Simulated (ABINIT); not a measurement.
# PbI2 (P-3m1): making up for missing bands, part 2 of 2

Can a closure trick stand in for empty bands in GW on PbI2 (P-3m1)?

ABINIT 10.8.3; PBE and many-body steps on it, plane waves. Known limits of the many-body steps: not at the basis limit; exchange with frozen shells missing; no spin-orbit coupling; coarse k mesh.

So far. Step 3 (Screening, 3×3×2 mesh, 281 bands, screening to 152.4 eV): Local fields lower ε∞ by 20 %. On a Γ-centred mesh this coarse the value itself is usually too large, while a short band sum pulls it down. Step 4 (281 bands): The gap on the mesh goes from 2.22 eV to 2.91 eV, a correction of +0.69 eV.

**6. 37 bands**

This step: G0W0 on PBE, plane waves, norm-conserving pseudopotentials.

run.abi reads:

```
acell 3*1.0 Angstrom
rprim 
  4.554999999978 0.000000000005 0.000000000000
  -2.277499999993 3.944745714217 0.000000000000
  0.000000000000 0.000000000000 6.977000000000
ntypat 2
znucl 82 53
natom 3
typat 1 2 2
xred 
  0.000000000000 0.000000000000 0.000000000000
  0.333333333333 0.666666666667 0.265000000000
  0.666666666667 0.333333333333 0.735000000000
pp_dirpath "pseudos"
pseudos "Pb.upf, I.upf"
ecut 31
ngkpt 3 3 2
nshiftk 1
shiftk 0 0 0
kptopt 1
chksymbreak 0
istwfk *1
occopt 1
irdwfk 1
optdriver 4
nband 37
gwcalctyp 0
ecutsigx 31
symsigma 1
nkptgw 2
kptgw 
  0.0000000000 0.0000000000 0.5000000000
  0.0000000000 0.0000000000 0.0000000000
bdgw 
  12 17
  12 17
ecuteps 5.6
irdscr 1
ppmodel 1
indata_prefix "in"
outdata_prefix "out"
tmpdata_prefix "tmp"
```

Command:

```console
OMP_NUM_THREADS=1 mpirun -n 8 abinit run.abi > log
```

Numbers of over 12 decimals in the logs are rounded to 6 here.

The program printed:

```text
.Version 10.8.3 of ABINIT. v10.8.2 released Aug 2026.

 Symmetries : space group P-3 m 1 (#164); Bravais hP (primitive hexag.)
[... echo of the input left out ...]
== DATASET  1 ==================================================================
-   mpi_nproc: 8, omp_nthreads: 1 (-1 if OMP is not activated)

--- !DatasetInfo
iteration_state: {dtset: 1, }
dimensions: {natom: 3, nkpt: 6, mband: 37, nsppol: 1, nspinor: 1, nspden: 1, mpw: 7018, }
cutoff_energies: {ecut:  31.0, pawecutdg:  -1.0, }
electrons: {nelect:   2.80000000E+01, charge:   0.00000000E+00, occopt:   1.00000000E+00, tsmear:   1.00000000E-02, }

 SIGMA: Calculation of the GW corrections

 Based on a program developped by R.W. Godby, V. Olevano, G. Onida, and L. Reining.
 Incorporated in ABINIT by V. Olevano, G.-M. Rignanese, and M. Torrent.
.Using double precision arithmetic ; gwpc =  8

[... cell and pseudopotentials left out ...]
--------------------------------------------------------------------------------

 ==== K-mesh for the wavefunctions ====
 Number of points in the irreducible wedge :     6
[... list of points left out ...]
 Together with 12 symmetry operations and time-reversal symmetry
 yields    18 points in the full Brillouin Zone.

 ==== Q-mesh for screening function ====
 Number of points in the irreducible wedge :     6
[... list of points left out ...]
 Together with 12 symmetry operations and time-reversal symmetry
 yields    18 points in the full Brillouin Zone.

 vcoul_init : cutoff-mode = AUXILIARY_FUNCTION
 q-points for optical limit:   1
     1)      0.000010    0.000020    0.000030
 setmesh: FFT mesh size selected  =    40x   40x   72
          total number of points  =       115200

 Number of electrons calculated from density =   28.0000; Expected =   28.0000
[...]
number of omega for Sigma on real axis              0
 max omega for Sigma on real axis  [eV]           0.00
 zcut for avoiding poles [eV]                     0.10

 EPSILON^-1 parameters (SCR file):
 dimension of the eps^-1 matrix on file            537
 dimension of the eps^-1 matrix used               537
 number of plane-waves for wavefunctions          6957
 number of bands                                    37
 number of q-points in IBZ                           6
 number of frequencies                               2
 number of real frequencies                          1
 number of imag frequencies                          1

 matrix elements of self-energy operator (all in [eV])

 Perturbative Calculation

--- !SelfEnergy_ee
iteration_state: {dtset: 1, }
kpoint     : [   0.000,    0.000,    0.500, ]
spin       : 1
KS_gap     :    2.221
QP_gap     :    2.680
Delta_QP_KS:    0.459
data: !SigmaeeData |
     Band     E0 <VxcDFT>   SigX SigC(E0)      Z dSigC/dE  Sig(E)    E-E0       E
       12   0.543 -11.450 -14.019   2.729   0.784  -0.275 -11.325   0.125   0.669
       13   0.543 -11.450 -14.019   2.729   0.784  -0.275 -11.325   0.125   0.669
       14   1.299 -11.859 -13.771   2.204   0.795  -0.258 -11.626   0.233   1.532
[...]
--- !SelfEnergy_ee
iteration_state: {dtset: 1, }
kpoint     : [   0.000,    0.000,    0.000, ]
spin       : 1
KS_gap     :    3.170
QP_gap     :    3.817
Delta_QP_KS:    0.648
data: !SigmaeeData |
     Band     E0 <VxcDFT>   SigX SigC(E0)      Z dSigC/dE  Sig(E)    E-E0       E
[...]
16   4.664 -10.191  -7.064  -2.019   0.810  -0.234  -9.294   0.897   5.561
       17   4.664 -10.191  -7.064  -2.019   0.810  -0.234  -9.294   0.897   5.561

== END DATASET(S) ==============================================================
================================================================================

 -outvars: echo values of variables after computation  --------
           etotal      0.0000000000E+00
            nband          37
             nkpt           6
          spgroup         164
 [... the other variables as echoed above ...]

 Calculation completed.
```

Wall time 10 s (8 MPI ranks of Intel Xeon Platinum 8259CL at 2.50GHz (Skylake/Cascade Lake), shared host); peak memory 1.8 GiB.

Numbers from this step:

| Quantity | Value |
| --- | --- |
| G0W0 gap on the points computed | 2.680 eV |
| starting gap on the mesh | 2.221 eV |
| k of the valence top | 0, 0, 0.5 |
| k of the conduction bottom | 0, 0, 0.5 |
| Z at the valence top | 0.795 |
| Z at the conduction bottom | 0.818 |
| least direct G0W0 gap on the computed points | 2.680 eV |

Against G0W0 in ABINIT (3×3×2 mesh, 281 bands, screening to 152.4 eV, Godby-Needs plasmon pole), the gap moves by −0.234 eV.

**7. Screening, 3×3×2 mesh, 37 bands, screening to 152.4 eV**

This step: RPA screening on PBE, plane waves, norm-conserving pseudopotentials.

Changes to run.abi since step 6:

```diff
@@ -24,17 +24,10 @@
 irdwfk 1
-optdriver 4
+optdriver 3
 nband 37
-gwcalctyp 0
-ecutsigx 31
-symsigma 1
-nkptgw 2
-kptgw 
-  0.0000000000 0.0000000000 0.5000000000
-  0.0000000000 0.0000000000 0.0000000000
-bdgw 
-  12 17
-  12 17
 ecuteps 5.6
-irdscr 1
-ppmodel 1
+inclvkb 2
+awtr 1
+symchi 1
+gwcomp 1
+gwencomp 2
 indata_prefix "in"
```

The program printed:

```text
.Version 10.8.3 of ABINIT. v10.8.2 released Aug 2026.

 Symmetries : space group P-3 m 1 (#164); Bravais hP (primitive hexag.)
[... echo of the input left out ...]
== DATASET  1 ==================================================================
-   mpi_nproc: 8, omp_nthreads: 1 (-1 if OMP is not activated)

--- !DatasetInfo
iteration_state: {dtset: 1, }
dimensions: {natom: 3, nkpt: 6, mband: 37, nsppol: 1, nspinor: 1, nspden: 1, mpw: 7018, }
cutoff_energies: {ecut:  31.0, pawecutdg:  -1.0, }
[...]
--------------------------------------------------------------------------------
[... chi0 elements left out ...]
 For q-point:  0.000010 0.000020 0.000030
  dielectric constant =   6.1689
  dielectric constant without local fields =   7.5909

  Average fulfillment of the sum rule on Im[epsilon] for q-point    1 :    200.92  [%]
[... wings left out ...]
  q-point number  2        q = ( 0.333333, 0.000000, 0.000000) [r.l.u.]
--------------------------------------------------------------------------------
[... chi0 elements left out ...]
  Average fulfillment of the sum rule on Im[epsilon] for q-point    2 :    203.21  [%]

 [... 4 further q-points ...]
```

Elapsed: 22 s, on 8 MPI ranks; peak memory 1.5 GiB; 2.9 min of CPU time.

This step gave:

* ε∞ with local fields, on this mesh, along the program's q direction: 6.169
* the same without local fields: 7.591
* plasma frequency: 17.55 eV
* plane waves in the screening matrix: 537

**8. 37 bands, completed**

This step: G0W0 on PBE, plane waves, norm-conserving pseudopotentials.

Changes to run.abi since step 7:

```diff
@@ -24,8 +24,17 @@
 irdwfk 1
-optdriver 3
+optdriver 4
 nband 37
+gwcalctyp 0
+ecutsigx 31
+symsigma 1
+nkptgw 2
+kptgw 
+  0.0000000000 0.0000000000 0.5000000000
+  0.0000000000 0.0000000000 0.0000000000
+bdgw 
+  12 17
+  12 17
 ecuteps 5.6
-inclvkb 2
-awtr 1
-symchi 1
+irdscr 1
+ppmodel 1
 gwcomp 1
```

The program printed:

```text
.Version 10.8.3 of ABINIT. v10.8.2 released Aug 2026.

 Symmetries : space group P-3 m 1 (#164); Bravais hP (primitive hexag.)
[... echo of the input left out ...]
== DATASET  1 ==================================================================
-   mpi_nproc: 8, omp_nthreads: 1 (-1 if OMP is not activated)

--- !DatasetInfo
iteration_state: {dtset: 1, }
dimensions: {natom: 3, nkpt: 6, mband: 37, nsppol: 1, nspinor: 1, nspden: 1, mpw: 7018, }
cutoff_energies: {ecut:  31.0, pawecutdg:  -1.0, }
[...]
Band     E0 <VxcDFT>   SigX SigC(E0)      Z dSigC/dE  Sig(E)    E-E0       E
[...]
16   4.664 -10.191  -7.064  -2.714   0.811  -0.232  -9.857   0.334   4.998
       17   4.664 -10.191  -7.064  -2.714   0.811  -0.232  -9.857   0.334   4.998

== END DATASET(S) ==============================================================
================================================================================

 -outvars: echo values of variables after computation  --------
           etotal      0.0000000000E+00
            nband          37
             nkpt           6
          spgroup         164
 [... the other variables as echoed above ...]

 Calculation completed.
```

It took 12 s on 8 MPI ranks; peak memory 1.8 GiB.

This step gave:

```
G0W0 gap on the points computed              : 2.873 eV
starting gap on the mesh                     : 2.221 eV
k of the valence top                         : 0, 0, 0.5
k of the conduction bottom                   : 0, 0, 0.5
least direct G0W0 gap on the computed points : 2.873 eV
```

Against G0W0 in ABINIT (3×3×2 mesh, 281 bands, screening to 152.4 eV, Godby-Needs plasmon pole), the gap moves by −0.041 eV.

**9. Screening, 3×3×2 mesh, 108 bands, screening to 152.4 eV**

This step: RPA screening on PBE, plane waves, norm-conserving pseudopotentials.

Changes to run.abi since step 8:

```diff
@@ -24,19 +24,8 @@
 irdwfk 1
-optdriver 4
-nband 37
-gwcalctyp 0
-ecutsigx 31
-symsigma 1
-nkptgw 2
-kptgw 
-  0.0000000000 0.0000000000 0.5000000000
-  0.0000000000 0.0000000000 0.0000000000
-bdgw 
-  12 17
-  12 17
+optdriver 3
+nband 108
 ecuteps 5.6
-irdscr 1
-ppmodel 1
-gwcomp 1
-gwencomp 2
+inclvkb 2
+awtr 1
+symchi 1
 indata_prefix "in"
```

The program printed:

```text
.Version 10.8.3 of ABINIT. v10.8.2 released Aug 2026.

 Symmetries : space group P-3 m 1 (#164); Bravais hP (primitive hexag.)
[... echo of the input left out ...]
== DATASET  1 ==================================================================
-   mpi_nproc: 8, omp_nthreads: 1 (-1 if OMP is not activated)

--- !DatasetInfo
iteration_state: {dtset: 1, }
dimensions: {natom: 3, nkpt: 6, mband: 108, nsppol: 1, nspinor: 1, nspden: 1, mpw: 7018, }
cutoff_energies: {ecut:  31.0, pawecutdg:  -1.0, }
[...]
--------------------------------------------------------------------------------
[... chi0 elements left out ...]
 For q-point:  0.000010 0.000020 0.000030
  dielectric constant =   6.1297
  dielectric constant without local fields =   7.6654

  Average fulfillment of the sum rule on Im[epsilon] for q-point    1 :     82.56  [%]
[... wings left out ...]
  q-point number  2        q = ( 0.333333, 0.000000, 0.000000) [r.l.u.]
--------------------------------------------------------------------------------
[... chi0 elements left out ...]
  Average fulfillment of the sum rule on Im[epsilon] for q-point    2 :     91.77  [%]

 [... 4 further q-points ...]
```

The job ended after 32 s (8 MPI ranks; peak memory 1.7 GiB; 4.2 min of CPU time).

This step gave:

* ε∞ with local fields, on this mesh, along the program's q direction: 6.130
* the same without local fields: 7.665
* plasma frequency: 17.55 eV
* plane waves in the screening matrix: 537

**10. 108 bands**

This step: G0W0 on PBE, plane waves, norm-conserving pseudopotentials.

Changes to run.abi since step 9:

```diff
@@ -24,8 +24,17 @@
 irdwfk 1
-optdriver 3
+optdriver 4
 nband 108
+gwcalctyp 0
+ecutsigx 31
+symsigma 1
+nkptgw 2
+kptgw 
+  0.0000000000 0.0000000000 0.5000000000
+  0.0000000000 0.0000000000 0.0000000000
+bdgw 
+  12 17
+  12 17
 ecuteps 5.6
-inclvkb 2
-awtr 1
-symchi 1
+irdscr 1
+ppmodel 1
 indata_prefix "in"
```

The program printed:

```text
.Version 10.8.3 of ABINIT. v10.8.2 released Aug 2026.

 Symmetries : space group P-3 m 1 (#164); Bravais hP (primitive hexag.)
[... echo of the input left out ...]
== DATASET  1 ==================================================================
-   mpi_nproc: 8, omp_nthreads: 1 (-1 if OMP is not activated)

--- !DatasetInfo
iteration_state: {dtset: 1, }
dimensions: {natom: 3, nkpt: 6, mband: 108, nsppol: 1, nspinor: 1, nspden: 1, mpw: 7018, }
cutoff_energies: {ecut:  31.0, pawecutdg:  -1.0, }
[...]
Band     E0 <VxcDFT>   SigX SigC(E0)      Z dSigC/dE  Sig(E)    E-E0       E
[...]
16   4.664 -10.191  -7.064  -2.715   0.802  -0.247  -9.861   0.330   4.994
       17   4.664 -10.191  -7.064  -2.715   0.802  -0.247  -9.861   0.330   4.994

== END DATASET(S) ==============================================================
================================================================================

 -outvars: echo values of variables after computation  --------
           etotal      0.0000000000E+00
            nband         108
             nkpt           6
          spgroup         164
 [... the other variables as echoed above ...]

 Calculation completed.
```

Run time: 22 s. Hardware: 8 MPI ranks; peak memory 2.1 GiB.

Numbers from this step:

```
G0W0 gap on the points computed              : 2.801 eV
starting gap on the mesh                     : 2.221 eV
k of the valence top                         : 0, 0, 0.5
k of the conduction bottom                   : 0, 0, 0.5
least direct G0W0 gap on the computed points : 2.801 eV
```

Against G0W0 in ABINIT (3×3×2 mesh, 281 bands, screening to 152.4 eV, Godby-Needs plasmon pole), the gap moves by −0.113 eV.

**11. Screening, 3×3×2 mesh, 108 bands, screening to 152.4 eV**

This step: RPA screening on PBE, plane waves, norm-conserving pseudopotentials.

Changes to run.abi since step 10:

```diff
@@ -24,17 +24,10 @@
 irdwfk 1
-optdriver 4
+optdriver 3
 nband 108
-gwcalctyp 0
-ecutsigx 31
-symsigma 1
-nkptgw 2
-kptgw 
-  0.0000000000 0.0000000000 0.5000000000
-  0.0000000000 0.0000000000 0.0000000000
-bdgw 
-  12 17
-  12 17
 ecuteps 5.6
-irdscr 1
-ppmodel 1
+inclvkb 2
+awtr 1
+symchi 1
+gwcomp 1
+gwencomp 2
 indata_prefix "in"
```

The program printed:

```text
.Version 10.8.3 of ABINIT. v10.8.2 released Aug 2026.

 Symmetries : space group P-3 m 1 (#164); Bravais hP (primitive hexag.)
[... echo of the input left out ...]
== DATASET  1 ==================================================================
-   mpi_nproc: 8, omp_nthreads: 1 (-1 if OMP is not activated)

--- !DatasetInfo
iteration_state: {dtset: 1, }
dimensions: {natom: 3, nkpt: 6, mband: 108, nsppol: 1, nspinor: 1, nspden: 1, mpw: 7018, }
cutoff_energies: {ecut:  31.0, pawecutdg:  -1.0, }
[...]
--------------------------------------------------------------------------------
[... chi0 elements left out ...]
 For q-point:  0.000010 0.000020 0.000030
  dielectric constant =   6.1639
  dielectric constant without local fields =   7.6654

  Average fulfillment of the sum rule on Im[epsilon] for q-point    1 :    161.42  [%]
[... wings left out ...]
  q-point number  2        q = ( 0.333333, 0.000000, 0.000000) [r.l.u.]
--------------------------------------------------------------------------------
[... chi0 elements left out ...]
  Average fulfillment of the sum rule on Im[epsilon] for q-point    2 :    166.90  [%]

 [... 4 further q-points ...]
```

Run time: 38 s. Hardware: 8 MPI ranks; peak memory 1.7 GiB; 5 min of CPU time.

This step gave:

| Quantity | Value |
| --- | --- |
| ε∞ with local fields, on this mesh, along the program's q direction | 6.164 |
| the same without local fields | 7.665 |
| plasma frequency | 17.55 eV |
| plane waves in the screening matrix | 537 |

**12. 108 bands, completed**

This step: G0W0 on PBE, plane waves, norm-conserving pseudopotentials.

Changes to run.abi since step 11:

```diff
@@ -24,8 +24,17 @@
 irdwfk 1
-optdriver 3
+optdriver 4
 nband 108
+gwcalctyp 0
+ecutsigx 31
+symsigma 1
+nkptgw 2
+kptgw 
+  0.0000000000 0.0000000000 0.5000000000
+  0.0000000000 0.0000000000 0.0000000000
+bdgw 
+  12 17
+  12 17
 ecuteps 5.6
-inclvkb 2
-awtr 1
-symchi 1
+irdscr 1
+ppmodel 1
 gwcomp 1
```

The program printed:

```text
.Version 10.8.3 of ABINIT. v10.8.2 released Aug 2026.

 Symmetries : space group P-3 m 1 (#164); Bravais hP (primitive hexag.)
[... echo of the input left out ...]
== DATASET  1 ==================================================================
-   mpi_nproc: 8, omp_nthreads: 1 (-1 if OMP is not activated)

--- !DatasetInfo
iteration_state: {dtset: 1, }
dimensions: {natom: 3, nkpt: 6, mband: 108, nsppol: 1, nspinor: 1, nspden: 1, mpw: 7018, }
cutoff_energies: {ecut:  31.0, pawecutdg:  -1.0, }
[...]
Band     E0 <VxcDFT>   SigX SigC(E0)      Z dSigC/dE  Sig(E)    E-E0       E
[...]
16   4.664 -10.191  -7.064  -3.103   0.802  -0.247 -10.172   0.019   4.683
       17   4.664 -10.191  -7.064  -3.103   0.802  -0.247 -10.172   0.019   4.683

== END DATASET(S) ==============================================================
================================================================================

 -outvars: echo values of variables after computation  --------
           etotal      0.0000000000E+00
            nband         108
             nkpt           6
          spgroup         164
 [... the other variables as echoed above ...]

 Calculation completed.
```

It took 23 s on 8 MPI ranks; peak memory 2.1 GiB; 3 min of CPU time.

This step gave:

| Property | Result |
| --- | --- |
| G0W0 gap on the points computed | 2.898 eV |
| starting gap on the mesh | 2.221 eV |
| k of the valence top | 0, 0, 0.5 |
| k of the conduction bottom | 0, 0, 0.5 |
| least direct G0W0 gap on the computed points | 2.898 eV |

Against G0W0 in ABINIT (3×3×2 mesh, 281 bands, screening to 152.4 eV, Godby-Needs plasmon pole), the gap moves by −0.016 eV.

**13. The runs together**

Times are wall times on 8 MPI ranks of Intel Xeon Platinum 8259CL at 2.50GHz (Skylake/Cascade Lake), shared host, good to a factor of about two. A run's time includes the screening step that it read.

```csv
run,mesh,bands,screening cutoff (eV),DFT gap (eV),gap on the mesh (eV),direct (eV),ε∞ used,time
281 bands,3×3×2,281,152.4,2.221,2.914,2.914,6.14,2 min
37 bands,3×3×2,37,152.4,2.221,2.680,2.680,6.08,21 s
"37 bands, completed",3×3×2,37,152.4,2.221,2.873,2.873,6.17,34 s
108 bands,3×3×2,108,152.4,2.221,2.801,2.801,6.13,54 s
"108 bands, completed",3×3×2,108,152.4,2.221,2.898,2.898,6.16,61 s
```

**14. Results**

- 281 bands: 2.914 eV
- 37 bands: 2.680 eV
- 37 bands, completed: 2.873 eV
- 108 bands: 2.801 eV
- 108 bands, completed: 2.898 eV

In words: 37 bands: −0.234 eV against 281 bands. 37 bands, completed: −0.041 eV against 281 bands. 108 bands: −0.113 eV against 281 bands. 108 bands, completed: −0.016 eV against 281 bands. The row with most bands is itself short of the limit, so it is no exact reference, and agreement of a truncated run with it can be a cancellation between the edges. In the G0W0 runs levels were corrected at 2 k points alone, so a gap called «on the mesh» is the least over those, and an edge elsewhere would be missed. The 3×3×2 mesh is coarse for this cell, which bears on the long-range parts of exchange and screening. Where an edge is built on 6p states of lead, bismuth or thallium, scalar-relativistic gaps usually stand too wide, by a few tenths to over one eV. The norm-conserving file of at least one element keeps a d shell over frozen s and p shells of the same row. Exchange with those shells is missing from the self-energy, an error of 0.3 to 0.9 eV in cases checked, whose sign depends on which edge lies on those atoms. The many-body steps are scalar-relativistic: spin-orbit coupling is not in them.

[Paths, hosts, dates, memory and timing lines, banners, echoed tables and standing remarks are left out of the program output.]

[Logs are printed without paths, hosts, clocks, repeated set-up lines and the standing remarks that a program may print on its own settings, such as how far it seeks lower states.]

[Runs of the session that timed out or met a known fault of the program may be left out.]

[Hosts, paths, dates, database ids (printed as entryN), source tags and the programs' standing remarks are cut or masked in the printed files.]

[G0W0 gaps are taken among the corrected bands and points alone; a level outside them can change the order at an edge.]

[Where the unnamed code stands beside ABINIT at settings called matched, ABINIT's density can come from a denser mesh and the files from another edition; pairs whose starting gaps differed by over 0.03 eV were left out, so agreement reads better than it is.]
